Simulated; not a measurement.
# MgO (Fm-3m): V_O, q = 0, part 2 of 2

One charge state (0) of a vacancy in MgO (Fm-3m), run in a cell of 216 host atoms with 1 O taken out.

Plane-wave PAW DFT, PBEsol and PBE0; relaxation and single points of a defect supercell.

So far. Step 3 (Single point on the relaxed structure): Under PBEsol at the first k-point of a 2×2×2 shifted mesh, the highest filled state is spread over 13 of 215 atoms, and the lowest empty one, 2.67 eV above it, is spread over 212 of 215 atoms.

## Step 5: Single point

Level of this step: plane-wave PAW DFT, PBE0; single point of a supercell.

This run also reports how far each state near the gap is spread.

The input, q0.hyb/input.yaml:

```yaml
crystal:
  checkpoint: "../q0.hrelax.run"
  host: checkpoint
basis:
  ecutwfc: 420
  xc_grid: 2
hamiltonian:
  xc: pbe0
kpoints:
  mp_grid: { grid: [1, 1, 1] }
scf:
  occupations: { method: fixed }
  max_iter: 100
output:
  forces: true
  charged_corrections:
    epsilon: 3.23
    static_epsilon: 10.09
    defect_position: [0.5, 0.5, 0.5]
  eigenvalues: true
  eigenstates: { localisation: true }
  populations: true
checkpoint:
  read: "../q0.hrelax.run"
  write: "../q0.hyb.run"
  compress: false
  write_wavefunctions: false
  write_every: 100000
```

Started as:

```
> dft run input.yaml --threads 10 --pin off --max-ram 65945MiB --backend cuda --events-out ev --progress --plain --runs-dir out
```

Numbers of over 12 decimals in the logs are rounded to 6 here.

The program printed:

```text
[...]
GPU FFT provider: cuFFT
GPU libraries: cuBLAS 13.8.2, cuFFT 12.4.0, cuSOLVER 12.3.4
Crystal: 215 atoms, lattice volume = 2003.011 Å³
Basis set: ecut = 420 eV, 39127 PW (Γ), exchange–correlation on 180×180×180 points (8 copies of the dense FFT grid, shifted against one another)
Bands: 1076, of which v1, the nominal top of the filled ones, is band 861 counted from 1 (860 counted from 0)
Symmetry: 1 space group operations
[...]
k-points: 1
[...]
Stability of the state it starts from, as read at its close in the unpolarized treatment: not read, because the functional holds exact exchange (a hybrid, or Hartree-Fock), whose exchange loop this test does not read (fock_operator)
[...]
GPU buffer pool allocated for 729000 grid points (all kernels)
[...]
Frozen-core exchange: fock
[...]
[... 11 atoms left out ...]
  atom 142  O     -0.00404885     0.00892830     0.00714118
  [... 34 atoms left out ...]
  atom 177  Mg     0.00986851    -0.00227319     0.00088335
  [... 3 atoms left out ...]
  atom 181  O      0.00397343     0.00416225    -0.00671926
  [... 7 atoms left out ...]
  atom 189  O      0.00551209     0.00067379     0.00656700
  [... 14 atoms left out ...]
  atom 204  O      0.00274746     0.00800803     0.00448356
[...]
max |Σ_I F_I| component: 8.75e-4 eV/Å
--- Band table (eV) ---
[...]
--- Löwdin populations: 215 sites ---
  site symbol       q [e]
     0     Mg      8.4400
     1     Mg      8.4399
[...]
105     Mg      8.5870
   106     Mg      8.5868
   107     Mg      8.5873
[...]
114     Mg      8.5866
[...]
129     Mg      8.5869
[...]
141      O      7.4252
[...]
176     Mg      8.5868
  [... 3 atoms left out ...]
   180      O      7.4252
  [... 7 atoms left out ...]
   188      O      7.4251
  [... 14 atoms left out ...]
   203      O      7.4252
  [... 11 atoms left out ...]
  spilling = 0.009104 (of n_electrons = 1722.000000)
[key lines of the parts left out:]
Free energy (F): -268845.216445 eV
Fermi energy:    9.768635 eV
```

Wall time 19 s (1 × NVIDIA H100 80GB HBM3 with 10 threads of AMD EPYC 7R13 (Zen 3), shared host); peak memory 3.8 GiB; 64 s of CPU time.

Under PBE0 at the zone centre alone, the highest filled state is spread over 12 of 215 atoms, and the lowest empty one, 4.21 eV above it, is spread over 212 of 215 atoms.

## Step 6: Single point

The energy is taken again at one point at (¼, ¼, ¼), on the same structure.

The sampling is now one point at (¼, ¼, ¼).

The input, q0.hybq/input.yaml:

```yaml
crystal:
  checkpoint: "../q0.hrelax.run"
  host: checkpoint
basis:
  ecutwfc: 420
  xc_grid: 2
hamiltonian:
  xc: pbe0
kpoints:
  mp_grid: { grid: [1, 1, 1], shift: [0.25, 0.25, 0.25] }
scf:
  occupations: { method: fixed }
  max_iter: 100
output:
  forces: true
  charged_corrections:
    epsilon: 3.23
    static_epsilon: 10.09
    defect_position: [0.5, 0.5, 0.5]
  eigenvalues: true
checkpoint:
  read: "../q0.hrelax.run"
  write: "../q0.hybq.run"
  compress: false
  write_wavefunctions: false
  write_every: 100000
```

The program printed:

```text
[...]
Warning: kpoints.mp_grid.shift: disabling space-group detection — at a shift other than 0 and half a step a hybrid functional's run that is held to the crystal's symmetry can end above its lowest state, and by default nothing tells of it, so the full k-mesh [...]
[...]
GPU FFT provider: cuFFT
GPU libraries: cuBLAS 13.8.2, cuFFT 12.4.0, cuSOLVER 12.3.4
Crystal: 215 atoms, lattice volume = 2003.011 Å³
Basis set: ecut = 420 eV, 39127 PW (Γ), exchange–correlation on 180×180×180 points (8 copies of the dense FFT grid, shifted against one another)
Bands: 1076, of which v1, the nominal top of the filled ones, is band 861 counted from 1 (860 counted from 0)
Symmetry: 1 space group operations
k-points: 1
[...]
GPU buffer pool allocated for 729000 grid points (all kernels)
[...]
SCF iter   4: F=-268794.107493 eV  HF=-268794.107590 eV  |F-HF|=9.67e-5  |Δ(HF+E_count)|=   1.33e-2  Δρ=2.50e-4  dr2=4.82e-4  ethr=2.75e-8  ⟨swp⟩=4.0  Hψ=5553  notcnv=0
[...]
Internal energy: -268845.262815 eV  (E = F + TS)
E sigma→0 (E₀):  -268845.262815 eV
Fermi energy:    9.796147 eV
[...]
--- Forces (eV/Å), atoms counted from 1 ---
  atom   1  Mg     0.00101460     0.00110646    -0.00165278
  atom   2  Mg     0.00374658    -0.00296459    -0.00068396
  [... 103 atoms left out ...]
  atom 106  Mg     0.00826195    -0.00017329    -0.00109854
  atom 107  Mg     0.00175066     0.00936839     0.00261813
  atom 108  Mg     0.00047722    -0.00111371     0.00497289
  [... 6 atoms left out ...]
  atom 115  Mg     0.00291473     0.00088853    -0.00890896
  [... 14 atoms left out ...]
  atom 130  Mg     0.00069471    -0.00879793    -0.00101352
  [... 11 atoms left out ...]
  atom 142  O     -0.00418676     0.01608019     0.01428486
  [... 34 atoms left out ...]
  atom 177  Mg    -0.00617172    -0.00209954     0.00104371
  [... 3 atoms left out ...]
  atom 181  O      0.01098600     0.00417163    -0.01372382
  [... 7 atoms left out ...]
  atom 189  O      0.01264452     0.00051578     0.01372268
  [... 14 atoms left out ...]
  atom 204  O      0.00987339     0.01512550     0.00434153
  [... 11 atoms left out ...]
  max |Σ_I F_I| component: 9.87e-4 eV/Å
--- Band table (eV) ---
[...]
[key lines of the parts left out:]
Free energy (F): -268845.262815 eV
```

Elapsed: 62 s, on 1 × NVIDIA H100 80GB HBM3 with 10 threads; peak memory 8.6 GiB.

Under PBE0 at one point at (¼, ¼, ¼) the largest force component on this structure is 0.02 eV/Å. Filled and empty levels lie 4.57 eV apart.

## Step 7: Outcome

| Quantity | Value |
| --- | --- |
| charge | 0 |
| total moment | none, the run has no spin polarisation |
| energy gained in the first finished relaxation of this state as set up | 3.10 eV, from the randomly displaced start |
| largest displacement from the ideal sites (PBE0) | 0.02 Å, counted against the far atoms |
| atoms nearest to the centre (PBE0) | Mg 2.11, Mg 2.11, Mg 2.12, Mg 2.12, Mg 2.12, Mg 2.12 Å |
| highest filled state at the first k-point (PBEsol, 2×2×2 shifted mesh) | spread over 13 of 215 atoms |
| lowest empty state at the first k-point (PBEsol, 2×2×2 shifted mesh) | 2.67 eV above it, spread over 212 of 215 atoms |
| highest filled state at the first k-point (PBE0, zone centre alone) | spread over 12 of 215 atoms |
| lowest empty state at the first k-point (PBE0, zone centre alone) | 4.21 eV above it, spread over 212 of 215 atoms |

**Reading.** At charge 0 the cell relaxes by 3.10 eV from its start (a figure that depends in part on that start) in its first finished relaxation; after the last one (PBE0) atoms stand up to 0.02 Å from the ideal sites; at the first k-point (PBEsol, 2×2×2 shifted mesh) the highest filled state is spread over 13 of 215 atoms and the lowest empty one lies 2.67 eV above it. place-levels (PBE0) holds charge 0 at 0 μB, and puts (+1/0) at 4.16 eV above the valence top, with a gap of 7.28 eV. The energy fell by 3.097 eV from the randomly displaced start; against the sites as typed, Mg107 ends farthest off, by 0.01 Å, once the mean shift is taken out. Keep in mind (PBE0 results): no wide search over starts, one cell size, no temperature.

[Logs are printed without paths, hosts, clocks, repeated set-up lines and the standing remarks that a program may print on its own settings, such as how far it seeks lower states.]

[Hosts, paths, dates, database ids (printed as entryN), source tags and the programs' standing remarks are cut or masked in the printed files.]

[A defect's name tells the site on which it was built; relaxed atoms can leave that site.]

[For some hosts the program warned that the k-mesh of the response run may be too coarse for force constants and the static dielectric constant; such warnings are not shown here.]
